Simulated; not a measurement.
# Where H_i (antibonding, by N) puts its levels in the gap of Ca3Al2N4 (C2/c)

Wanted: the transition levels of a hydrogen interstitial in Ca3Al2N4 (C2/c), from a cell of 72 host atoms with 1 H put in.

Program: an electronic-structure code. Level of theory: place-levels on PBEsol runs: charge-transition levels and formation energies with image-charge correction and potential alignment at the atomic sites; PAW set soft_1. Results are calculated unless marked as measured.

This is a report of a sequence of runs, with most program output left out.

**1. The starting structure**

The cell holds 73 atoms: 24 Ca, 16 Al, 32 N and 1 H. Its edges and angles: a = 9.866 Å, b = 11.675 Å, c = 13.328 Å, α = 45.9°, β = 60.2°, γ = 75.9°. It derives from Ca3Al2N4 (space group C2/c). Nearest the centre at fractional (0.416, 0.600, 0.370): H73 at 0.00 Å, N41 at 1.01 Å, Ca21 at 1.66 Å, Ca13 at 2.13 Å, Al25 at 2.33 Å, Ca3 at 2.66 Å, N69 at 2.67 Å, Al31 at 2.94 Å.

Structure file:

Known beforehand: the electronic dielectric constant, principal values (5.47, 5.64, 5.68), and the static one, principal values (16.13, 16.35, 22.68), computed on the host (DFPT, PBEsol).

The cell's shortest repeat is 9.9 Å.

**2. What was run first**

Levels follow from differences of total energies between charge states, each relaxed by itself.

Each atom starts 0.05 Å or so off its site in a random direction. Forces are taken at one point at (¼, ¼, ¼). The cell holds 1 electron more than the neutral one, with a uniform background that keeps it neutral on the whole.

The sampling was tested on the host first: at the k-points planned (1x1x1 shifted 0.25 0.25 0.25) its energy lies 0.005 eV an atom from the dense-mesh value, under the bound of 0.02 eV set for this test; that bounds the host's error, not the defect's.

One of the inputs; charge, spin and start change from state to state.

The input, qm1.relax/input.yaml:

```yaml
crystal:
  lattice:
    - [-0.19577325, 8.20690592, 5.47275331]
    - [10.30594619, 0.0, 5.48629118]
    - [10.50171944, 8.20690592, 0.01353787]
  atoms:
    - { symbol: Ca, position: [0.21604011, 0.2379503, 0.1465317] }
    - { symbol: Ca, position: [0.21604011, 0.2379503, 0.6465317] }
    - { symbol: Ca, position: [0.71604011, 0.7379503, 0.1465317] }
    - { symbol: Ca, position: [0.71604011, 0.7379503, 0.6465317] }
    - { symbol: Ca, position: [0.28395989, 0.2620497, 0.3534683] }
    - { symbol: Ca, position: [0.28395989, 0.2620497, 0.8534683] }
    - { symbol: Ca, position: [0.78395989, 0.7620497, 0.3534683] }
    - { symbol: Ca, position: [0.78395989, 0.7620497, 0.8534683] }
[... 28 atom lines left out ...]
    - { symbol: Al, position: [0.08735002, 0.50204369, 0.29367252] }
    - { symbol: Al, position: [0.08735002, 0.50204369, 0.79367252] }
    - { symbol: Al, position: [0.58735002, 0.00204369, 0.29367252] }
    - { symbol: Al, position: [0.58735002, 0.00204369, 0.79367252] }
    - { symbol: "N", position: [0.46087693, 0.51962889, 0.35921945] }
    - { symbol: "N", position: [0.46087693, 0.51962889, 0.85921945] }
    - { symbol: "N", position: [0.96087693, 0.01962889, 0.35921945] }
    - { symbol: "N", position: [0.96087693, 0.01962889, 0.85921945] }
    - { symbol: "N", position: [0.25421628, 0.66727585, 0.17068213] }
    - { symbol: "N", position: [0.25421628, 0.66727585, 0.67068213] }
    - { symbol: "N", position: [0.75421628, 0.16727585, 0.17068213] }
    - { symbol: "N", position: [0.75421628, 0.16727585, 0.67068213] }
    - { symbol: "N", position: [0.10921945, 0.41027473, 0.21087693] }
    - { symbol: "N", position: [0.10921945, 0.41027473, 0.71087693] }
    - { symbol: "N", position: [0.60921945, 0.91027473, 0.21087693] }
    - { symbol: "N", position: [0.60921945, 0.91027473, 0.71087693] }
    - { symbol: "N", position: [0.07931787, 0.34217425, 0.49578372] }
    - { symbol: "N", position: [0.07931787, 0.34217425, 0.99578372] }
    - { symbol: "N", position: [0.57931787, 0.84217425, 0.49578372] }
    - { symbol: "N", position: [0.57931787, 0.84217425, 0.99578372] }
    - { symbol: "N", position: [0.39078055, 0.08972527, 0.28912307] }
    - { symbol: "N", position: [0.39078055, 0.08972527, 0.78912307] }
    - { symbol: "N", position: [0.89078055, 0.58972527, 0.28912307] }
    - { symbol: "N", position: [0.89078055, 0.58972527, 0.78912307] }
    - { symbol: "N", position: [0.42068213, 0.15782575, 0.00421628] }
    - { symbol: "N", position: [0.42068213, 0.15782575, 0.50421628] }
    - { symbol: "N", position: [0.92068213, 0.65782575, 0.00421628] }
    - { symbol: "N", position: [0.92068213, 0.65782575, 0.50421628] }
    - { symbol: "N", position: [0.03912307, 0.98037111, 0.14078055] }
    - { symbol: "N", position: [0.03912307, 0.98037111, 0.64078055] }
    - { symbol: "N", position: [0.53912307, 0.48037111, 0.14078055] }
    - { symbol: "N", position: [0.53912307, 0.48037111, 0.64078055] }
    - { symbol: "N", position: [0.24578372, 0.83272415, 0.32931787] }
    - { symbol: "N", position: [0.24578372, 0.83272415, 0.82931787] }
    - { symbol: "N", position: [0.74578372, 0.33272415, 0.32931787] }
    - { symbol: "N", position: [0.74578372, 0.33272415, 0.82931787] }
  supercell: [1, 1, 1]
  defects:
    - { interstitial: { symbol: H, position: [0.416075, 0.600323, 0.369555] } }
total_charge: -1
basis:
  ecutwfc: 420
  xc_grid: 2
hamiltonian:
  xc: pbesol
  pseudopotentials: { kind: paw, paw: { folder: soft_1 }, xc_functional: pbe }
kpoints:
  mp_grid: { grid: [1, 1, 1], shift: [0.25, 0.25, 0.25] }
scf:
  occupations: { method: fixed }
  max_iter: 100
output:
  forces: true
  charged_corrections:
    epsilon: [[5.63, 0.0, 0.04], [0.0, 5.68, 0.0], [0.04, 0.0, 5.48]]
    static_epsilon: [[16.38, 0.0, -0.46], [0.0, 16.13, 0.0], [-0.46, 0.0, 22.65]]
relax:
  f_tol: 0.02
  max_steps: 80
  random_displacement: { amplitude: 0.05, seed: 8477 }
checkpoint:
  write: "../qm1.relax.run"
  compress: false
  write_wavefunctions: true
  write_every: 100000
```

The run is started by

```console
$ dft run input.yaml --threads 4 --pin off --max-ram 7536MiB --backend cpu --events-out ev --progress --plain --runs-dir out
```

Defect states can disperse in a cell of this size, so the energy is taken again at a 2×2×2 shifted mesh, on the relaxed structure.

The run of this state that the levels use, under PBEsol:

The input, qm1.point/input.yaml:

```yaml
crystal:
  checkpoint: "../qm1.relax.run"
  host: checkpoint
total_charge: -1
basis:
  ecutwfc: 420
  xc_grid: 2
hamiltonian:
  xc: pbesol
  pseudopotentials: { kind: paw, paw: { folder: soft_1 }, xc_functional: pbe }
kpoints:
  mp_grid: { grid: [2, 2, 2], shift: [0.5, 0.5, 0.5] }
scf:
  occupations: { method: fermi_dirac, width: 0.01 }
  max_iter: 100
output:
  forces: true
  eigenvalues: true
  charged_corrections:
    epsilon: [[5.63, 0.0, 0.04], [0.0, 5.68, 0.0], [0.04, 0.0, 5.48]]
    static_epsilon: [[16.38, 0.0, -0.46], [0.0, 16.13, 0.0], [-0.46, 0.0, 22.65]]
    defect_position: [0.416075, 0.600323, 0.369555]
  eigenstates: { localisation: true }
  populations: true
  band_densities: [{ bands: [v1, v1] }, { bands: [c1, c1] }]
  write_density: true
  write_potential: true
  volumetric_format: npy
  elf: true
checkpoint:
  read: "../qm1.relax.run"
  write: "../qm1.point.run"
  compress: false
  write_wavefunctions: false
  write_every: 100000
```

Relaxations under PBEsol at one point at (¼, ¼, ¼); times on 4 threads of Arm Neoverse V2, shared host:

| charge | moment (μB) | occupations | outcome | steps | largest displacement against the far atoms (Å) | time |
| --- | --- | --- | --- | --- | --- | --- |
| −1 | 0 | fixed | converged | 21 | 2.23 | 3.2 min |
| 0 | 1 | fixed | converged | 13 | 1.09 | 4.5 min |
| +1 | 0 | fixed | converged | 12 | 1.12 | 1.9 min |

Single points under PBEsol at a 2×2×2 shifted mesh; times on 4 threads of Arm Neoverse V2, shared host:

| charge | moment (μB) | occupations | outcome | time |
| --- | --- | --- | --- | --- |
| −1 | 0 | fermi-dirac | converged | 75 s |
| 0 | 1 | fermi-dirac | converged | 2.9 min |
| +1 | 0 | fermi-dirac | converged | 75 s |

Distances (Å) from H73 to the nearest atoms after relaxation with PBEsol:

| charge | moment (μB) | 1. | 2. | 3. | 4. | 5. | 6. |
| --- | --- | --- | --- | --- | --- | --- | --- |
| −1 | 0 | Ca 2.03 | Ca 2.03 | Ca 2.12 | Ca 2.12 | N 2.44 | N 2.44 |
| 0 | 1 | N 1.09 | Ca 2.23 | Ca 2.27 | Ca 2.28 | Al 2.49 | Al 2.57 |
| +1 | 0 | N 1.03 | Ca 2.29 | Ca 2.34 | Ca 2.41 | Al 2.47 | Al 2.50 |

**3. Placing the levels, PBEsol**

A charged cell interacts with its images and the background, and its potential has another zero than the host's. place-levels removes the first by a point-charge model, screened by the static dielectric constant since the ions have relaxed around the charge, and the second by comparing potentials at atoms far from the defect.

The host is a run of the defect-free crystal in the same cutoffs, grids and k-points, so that basis and sampling errors cancel in part in the differences. Its band edges come from a run of the primitive cell that searches the zone for them. The host is run in a cell of 36 atoms on a matching mesh. Chemical potentials are energies per atom of H (H2 molecule), run with the same functional and cutoff.

The input, levels.point.yaml:

```yaml
host:
  run: host.point.run
  levels_from: { run: edges.point.run }
states: [qm1.point.run, q0_M1.point.run, qp1.point.run]
geometry_from:
  qm1.point.run: qm1.relax.run
  q0_M1.point.run: q0_M1.relax.run
  qp1.point.run: qp1.relax.run
  host.point.run: host.relax.run
chemical_potentials:
  H:
    energy: -15.609228
    dataset: "<sha256 of the dataset>"
epsilon:
  - [5.63, 0.0, 0.04]
  - [0.0, 5.68, 0.0]
  - [0.04, 0.0, 5.48]
static_epsilon:
  - [16.38, 0.0, -0.46]
  - [0.0, 16.13, 0.0]
  - [-0.46, 0.0, 22.65]
vertical:
  - { from: qm1.point.run, to: qm1.point_neutral.run }
  - { from: qp1.point.run, to: qp1.point_neutral.run }
```

The run is started by

```console
$ dft place-levels levels.point.yaml -- --threads 4 --pin off --max-ram 7536MiB
```

Elapsed: 0.3 s, on 4 threads of Arm Neoverse V2, shared host.

Under PBEsol the gap is 2.49 eV, (+1/0) 2.32, (0/−1) 0.71 eV; the steps are inverted, so the lowest state changes at (+1/−1) 1.52 eV.

Levels between the charges placed, in eV above the valence top:

|  | gap (eV) | (+1/0) | (0/−1) |
| --- | --- | --- | --- |
| PBEsol | 2.49 | 2.32 | 0.71 |

Corrections by state:

| charge | moment (μB) | image terms and alignment (eV) | band filling (eV) | ε used | over the lowest of its charge, as the program ranks them, band filling apart (eV) |
| --- | --- | --- | --- | --- | --- |
| +1 | 0.0 | 0.137 | - | principal values (16.13, 16.35, 22.68) | 0.000 |
| 0 | 1.0 | 0.000 | - | - | 0.000 |
| −1 | 0.0 | 0.092 | - | principal values (16.13, 16.35, 22.68) | 0.000 |

The charged structures listed were also run neutral, and place-levels reads from each pair, by the potential or the spins, how wide the charge is by which they differ; that can be the carrier of either run.

| charge | rms radius (Å) | spread where it is widest against the cell (Å) | wide from (Å) | reading |
| --- | --- | --- | --- | --- |
| +1 | 4.2 | 2.49 | 1.46 | wide |
| −1 | 2.8 | 1.69 | 1.43 | wide |

The neutral runs of these pairs need not share the spin of the lowest neutral state, and very wide values only mean spread over the cell.

From the program's caveats on the states, each cut to its opening words:

- charge +1: it parts from the run at its places by a charge that spreads by about 2.5 Å along one vector (1.5 Å or more is wide), by its potential at epsilon [[5.63, 0, [...]
- charge +1, −1: its displacements don't fall off away from the defect: farther atoms stand 0.023 Å off the host's places
- charge 0 (1 μB): its displacements don't fall off away from the defect: farther atoms stand 0.017 Å off the host's places
- charge −1: it parts from the run at its places by a charge that spreads by about 1.7 Å along one vector (1.4 Å or more is wide), by its potential at epsilon [[5.63, 0, [...]

Chemical potentials of the elements' reference phases, run alike. Formation energy by charge state (elemental references; gap 2.49 eV):

| charge | at valence top (eV) | at conduction bottom (eV) | correction included (eV) |
| --- | --- | --- | --- |
| +1 | -0.87 | 1.62 | 0.14 |
| 0 | 1.45 | 1.45 | 0.00 |
| −1 | 2.16 | -0.33 | 0.09 |

```tsv
Fermi level (eV)	lowest formation energy (eV)
0.00	-0.87
0.23	-0.64
0.45	-0.42
0.68	-0.19
0.91	0.03
1.13	0.26
1.36	0.49
1.59	0.57
1.81	0.35
2.04	0.12
2.27	-0.11
2.49	-0.33
```

**4. The same at the relaxations' own k-points**

The relaxations' own energies give the levels at their sampling, for comparison.

The input, levels.relax_mesh.yaml:

```yaml
host:
  run: host.relax.run
  levels_from: { run: edges.relax.run }
states: [qm1.relax.run, q0_M1.relax.run, qp1.relax.run]
chemical_potentials:
  H:
    energy: -15.609228
    dataset: "<sha256 of the dataset>"
```

The run is started by

```console
$ dft place-levels levels.relax_mesh.yaml -- --threads 4 --pin off --max-ram 7536MiB
```

The job ended after 0.12 s (4 threads).

Levels between neighbouring charges, in eV above the valence top:

|  | gap (eV) | (+1/0) | (0/−1) |
| --- | --- | --- | --- |
| one point at (¼, ¼, ¼) | 2.49 | 2.29 | 0.71 |
| a 2×2×2 shifted mesh | 2.49 | 2.32 | 0.71 |

Going from one point at (¼, ¼, ¼) to a 2×2×2 shifted mesh moves the levels that carry no band-filling term by up to 0.03 eV and formation energies against the elements by up to 0.04 eV.

**5. Levels against the band edges, LDA**

LDA on the same structure is run to see how far the result rests on the functional, though not on the errors that semilocal functionals share; the sampling changes too, to one point at (¼, ¼, ¼), so differences hold both changes.

The input, qm1.lda/input.yaml:

```yaml
crystal:
  checkpoint: "../qm1.relax.run"
  host: checkpoint
total_charge: -1
basis:
  ecutwfc: 420
  xc_grid: 2
hamiltonian:
  xc: lda
  pseudopotentials: { kind: paw, paw: { folder: soft_1 }, xc_functional: pbe }
kpoints:
  mp_grid: { grid: [1, 1, 1], shift: [0.25, 0.25, 0.25] }
scf:
  occupations: { method: fermi_dirac, width: 0.01 }
  max_iter: 100
output:
  forces: true
  eigenvalues: true
  charged_corrections:
    epsilon: [[5.63, 0.0, 0.04], [0.0, 5.68, 0.0], [0.04, 0.0, 5.48]]
    static_epsilon: [[16.38, 0.0, -0.46], [0.0, 16.13, 0.0], [-0.46, 0.0, 22.65]]
    defect_position: [0.416075, 0.600323, 0.369555]
checkpoint:
  write: "../qm1.lda.run"
  compress: false
  write_wavefunctions: false
  write_every: 100000
```

Wall time 17 s (4 threads); peak memory 1.6 GiB.

The input, levels.lda.yaml:

```yaml
host:
  run: host.lda.run
  levels_from: { run: edges.lda.run }
states: [qm1.lda.run, q0_M1.lda.run, qp1.lda.run]
geometry_from:
  qm1.lda.run: qm1.relax.run
  q0_M1.lda.run: q0_M1.relax.run
  qp1.lda.run: qp1.relax.run
  host.lda.run: host.relax.run
chemical_potentials:
  H:
    energy: -15.478537
    dataset: "<sha256 of the dataset>"
```

The run is started by

```console
$ dft place-levels levels.lda.yaml -- --threads 4 --pin off --max-ram 7536MiB
```

Wall time 0.19 s (4 threads).

Under LDA the gap is 2.46 eV, (+1/0) 2.31, (0/−1) 0.74 eV; the steps are inverted, so the lowest state changes at (+1/−1) 1.52 eV.

**6. Cost and result**

Levels between neighbouring charges, in eV above each run's own valence top:

|  | gap (eV) | (+1/0) | (0/−1) | CPU time a state at this stage (restarts are quicker than cold starts) |
| --- | --- | --- | --- | --- |
| PBEsol, 2×2×2 shifted mesh | 2.49 | 2.32 | 0.71 | 7 min |
| LDA on PBEsol structures, (¼, ¼, ¼) | 2.46 | 2.31 | 0.74 | 100 s |

**7. Outcome**

* gap of the host: 2.49 eV (PBEsol)
* level (plus 1/0): 2.32 eV above the valence top, not a change between lowest states
* level (0/minus 1): 0.71 eV above the valence top, not a change between lowest states
* level (plus 1/minus 1): 1.52 eV above the valence top
* lowest of the charges placed, just above the valence top (0.02 eV): +1
* lowest of the charges placed, just below the conduction bottom (0.02 eV): −1
* lowest formation energy at mid-gap of the charges run, elemental references: 0.38 eV

Of the charges placed (−1, 0 and +1), the lowest changes at 1.52 eV (+1/−1) above the valence top, in a gap of 2.49 eV. (+1/−1) passes over charge 0, which lies 0.81 eV above the two there; a lower structure or spin state of it, if missed, would change that. Charges above +1 and below −1 were not placed, so these runs say nothing of levels that involve them. States placed: +1 at 0 μB; 0 at 1 μB; −1 at 0 μB. Other spin states or structures, where not listed, weren't placed. At charge −1, 0 and +1 the atom put in ends up to 2.2 Å from its starting place, so the name tells the start alone and the levels can join different sites. H is taken at its element; compounds, which aren't counted here, bound the chemical potentials and would shift these formation energies. Going from one point at (¼, ¼, ¼) to a 2×2×2 shifted mesh moves the levels that carry no band-filling term by up to 0.03 eV and formation energies against the elements by up to 0.04 eV. What this leaves open: PBEsol makes the gap too small and tends to spread out bound carriers; where a gas molecule sets a chemical potential or the host's formation energy, its binding is uncorrected; force components of up to 0.10 eV/Å remain in a run at the final settings.

[Logs are printed without paths, hosts, clocks, repeated set-up lines and the standing remarks that a program may print on its own settings, such as how far it seeks lower states.]

[Hosts, paths, dates, database ids (printed as entryN), source tags and the programs' standing remarks are cut or masked in the printed files.]

[Where a table of states has a column of steps, it counts the stored structures, which are thinned; the runs took as many ionic steps or more.]

[A defect's name tells the site on which it was built; relaxed atoms can leave that site.]

[For some hosts the program warned that the k-mesh of the response run may be too coarse for force constants and the static dielectric constant; such warnings are not shown here.]
